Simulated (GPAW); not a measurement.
# O K edges of TiBrO, TaO2 and BaIrO3

What does the O K edge say about the empty states of the neighbours?

Each spectrum comes from a core-hole supercell calculation (GPAW, LDA, excited-electron core hole (neutral cell), supercells with 5.1 to 7.1 Å between holes, Gaussian full width 0.9 eV up to 4 eV, rising linearly to 3.5 eV at 25 eV, without spin-orbit coupling). Logs are left out.

### 1. The absorbers

| crystal | absorber's surroundings | own zero (eV) | rising edge (eV) | first and strongest maxima up to 24 eV above its own zero, eV (height) |
| --- | --- | --- | --- | --- |
| TiBrO (Pmmn) | 2 Ti at 1.95 Å and 2 Ti at 2.24 Å (4-fold, site symmetry mm2) | 526.4 | 526.2 | 0.5 eV (1.74), 2.4 eV (1.91), 5.6 eV (1.02) and 8.3 eV (1.37) |
| TaO2 (P4_2/mnm) | 1 Ta at 2.02 Å and 2 Ta at 2.09 Å (distorted trigonal planar, site symmetry m2m) | 526.3 | 526.5 | 1.3 eV (1.41), 5.0 eV (2.24), 6.6 eV (2.03) and 10.8 eV (1.22) |
| BaIrO3 (Pm-3m) | 2 Ir at 2.05 Å (linear, site symmetry 4/mmm) | 524.6 | 524.8 | 0.8 eV (1.04), 4.1 eV (1.80), 5.6 eV (1.84), 9.5 eV (1.36) and 11.6 eV (1.14) |

The rising edge is the photon energy at which the scaled intensity first reaches 0.6 (total-energy differences, less 8.8 eV, the free-atom term for the hole's spin); it carries a common error. In the free atom LDA prices this hole about 4 eV below PBE, which is itself good to a few eV.

### 2. The spectra

Energy from 524.6 eV, the lowest zero; each curve has a mean of 1 over its first 20 eV:

| E (eV) | TiBrO | TaO2 | BaIrO3 |
| --- | --- | --- | --- |
| -2.00 | 0.00 | 0.00 | 0.00 |
| -1.25 | 0.00 | 0.00 | 0.00 |
| -0.50 | 0.00 | 0.00 | 0.07 |
| 0.25 | 0.00 | 0.00 | 0.70 |
| 1.00 | 0.07 | 0.03 | 1.00 |
| 1.75 | 1.13 | 0.51 | 0.77 |
| 2.50 | 1.63 | 1.09 | 0.69 |
| 3.25 | 1.48 | 1.34 | 1.11 |
| 4.00 | 1.81 | 0.73 | 1.78 |
| 4.75 | 1.07 | 0.51 | 1.60 |
| 5.50 | 0.20 | 1.04 | 1.82 |
| 6.25 | 0.49 | 1.97 | 1.53 |
| 7.00 | 0.97 | 2.09 | 0.77 |
| 7.75 | 1.01 | 1.83 | 0.61 |
| 8.50 | 1.00 | 2.01 | 1.01 |
| 9.25 | 1.25 | 1.65 | 1.34 |
| 10.00 | 1.37 | 1.23 | 1.28 |
| 10.75 | 1.31 | 1.12 | 1.12 |
| 11.50 | 1.23 | 1.11 | 1.14 |
| 12.25 | 1.20 | 1.20 | 1.09 |
| 13.00 | 1.15 | 1.16 | 0.96 |
| 13.75 | 0.99 | 0.93 | 0.83 |
| 14.50 | 0.74 | 0.70 | 0.79 |
| 15.25 | 0.62 | 0.55 | 0.82 |
| 16.00 | 0.63 | 0.45 | 0.85 |
| 16.75 | 0.68 | 0.37 | 0.84 |
| 17.50 | 0.74 | 0.34 | 0.76 |
| 18.25 | 0.82 | 0.35 | 0.63 |
| 19.00 | 0.91 | 0.42 | 0.50 |
| 19.75 | 0.93 | 0.54 | 0.45 |
| 20.50 | 0.86 | 0.68 | 0.45 |
| 21.25 | 0.76 | 0.77 | 0.46 |
| 22.00 | 0.68 | 0.77 | 0.47 |
| 22.75 | 0.64 | 0.70 | 0.48 |
| 23.50 | 0.64 | 0.62 | 0.50 |
| 24.25 | 0.66 | 0.55 | 0.53 |
| 25.00 | 0.68 | 0.51 | 0.58 |
| 25.75 | 0.69 | 0.50 | 0.66 |
| 26.50 | 0.69 | 0.52 | 0.77 |
| 27.25 | 0.70 | 0.58 | 0.90 |
| 28.00 | 0.73 | 0.68 | 1.03 |
| 28.75 | 0.76 | 0.80 | 1.12 |
| 29.50 | 0.80 | 0.94 | 1.16 |
| 30.25 | 0.84 | 1.05 | 1.17 |
| 31.00 | 0.86 | 1.16 | 1.14 |
| 31.75 | 0.87 | 1.26 | 1.09 |

### 3. Reading

After the best relative shift (up to 4 eV allowed) the most alike pair, BaIrO3 (Pm-3m) and TaO2 (P4_2/mnm), differs by 35 % r.m.s., the least alike, TaO2 (P4_2/mnm) and TiBrO (Pmmn), by 48 %. Between 0 and 20 eV on the axis shown, these two part most near 6.4 eV, where TaO2 (P4_2/mnm) is higher by 1.5. The rising edges span 1.7 eV, lowest for BaIrO3 (Pm-3m). For TiBrO (Pmmn): a K edge sees empty p states; the first features are O p mixed into the empty d states of the Ti neighbours, and the broad ones above probably into the cations' higher empty bands. For TaO2 (P4_2/mnm): a K edge sees empty p states; the first features are O p mixed into the empty d states of the Ta neighbours, and the broad ones above probably into the cations' higher empty bands. For BaIrO3 (Pm-3m): a K edge sees empty p states; the first features are O p mixed into the empty d states of the Ir neighbours, and the broad ones above probably into the cations' higher empty bands.

 Lifetime broadening is put in by hand, and intensities beyond about 20 eV depend on it. Meshes are coarse enough for small ripples in TiBrO (Pmmn) and BaIrO3 (Pm-3m). An odd electron count makes a spin-paired run metallic (right for a metal, not for a magnetic or distorted insulator) in BaIrO3 (Pm-3m). No gap over 0.35 eV is found on the unit cell's mesh (right for a metal, a fault of the functional for a small-gap or correlated insulator) in TiBrO (Pmmn), TaO2 (P4_2/mnm) and BaIrO3 (Pm-3m). Some cells keep the holes under 6.5 Å apart, so shapes are probably not fully converged. The structures are entries of the Crystallography Open Database and the Materials Project (computed), used as given.

Wall times in the study that this comes from, which may hold more runs than are used here (GPAW, LDA, cutoff 500 eV), on shared hosts:

| run | formula | atoms | k-mesh | spectrum's k-mesh | empty bands | core hole | hardware | wall time |
| --- | --- | --- | --- | --- | --- | --- | --- | --- |
| SCF | BaIrO3 | 5 | 6×6×6 | – | – | – | 4 MPI ranks of AMD EPYC 7R32 (Zen 2) | 14 s |
| SCF | BaIrO3 | 10 | 5×5×5 | – | – | – | 4 MPI ranks of AMD EPYC 7R32 (Zen 2) | 23 s |
| core-level spectrum | BaIrO3 | 10 | 5×5×5 | 6×6×6 | 95 | XCH | 4 MPI ranks of AMD EPYC 7R32 (Zen 2) | 71 s |
| SCF | TaO2 | 6 | 5×5×9 | – | – | – | 4 MPI ranks of Arm Neoverse V2 | 14 s |
| SCF | TaO2 | 24 | 4×4×4 | – | – | – | 4 MPI ranks of Arm Neoverse V2 | 3.5 min |
| core-level spectrum | TaO2 | 24 | 4×4×4 | 6×6×6 | 214 | XCH | 4 MPI ranks of Arm Neoverse V2 | 21 min |
| SCF | TiBrO | 6 | 7×7×3 | – | – | – | 4 MPI ranks of Arm Neoverse V2 | 14 s |
| SCF | TiBrO | 12 | 4×4×4 | – | – | – | 4 MPI ranks of Arm Neoverse V2 | 2.1 min |
| core-level spectrum | TiBrO | 12 | 4×4×4 | 4×4×4 | 157 | XCH | 4 MPI ranks of Arm Neoverse V2 | 6.7 min |

[Hosts, paths, dates, database ids (printed as entryN), source tags and the programs' standing remarks are cut or masked in the printed files.]
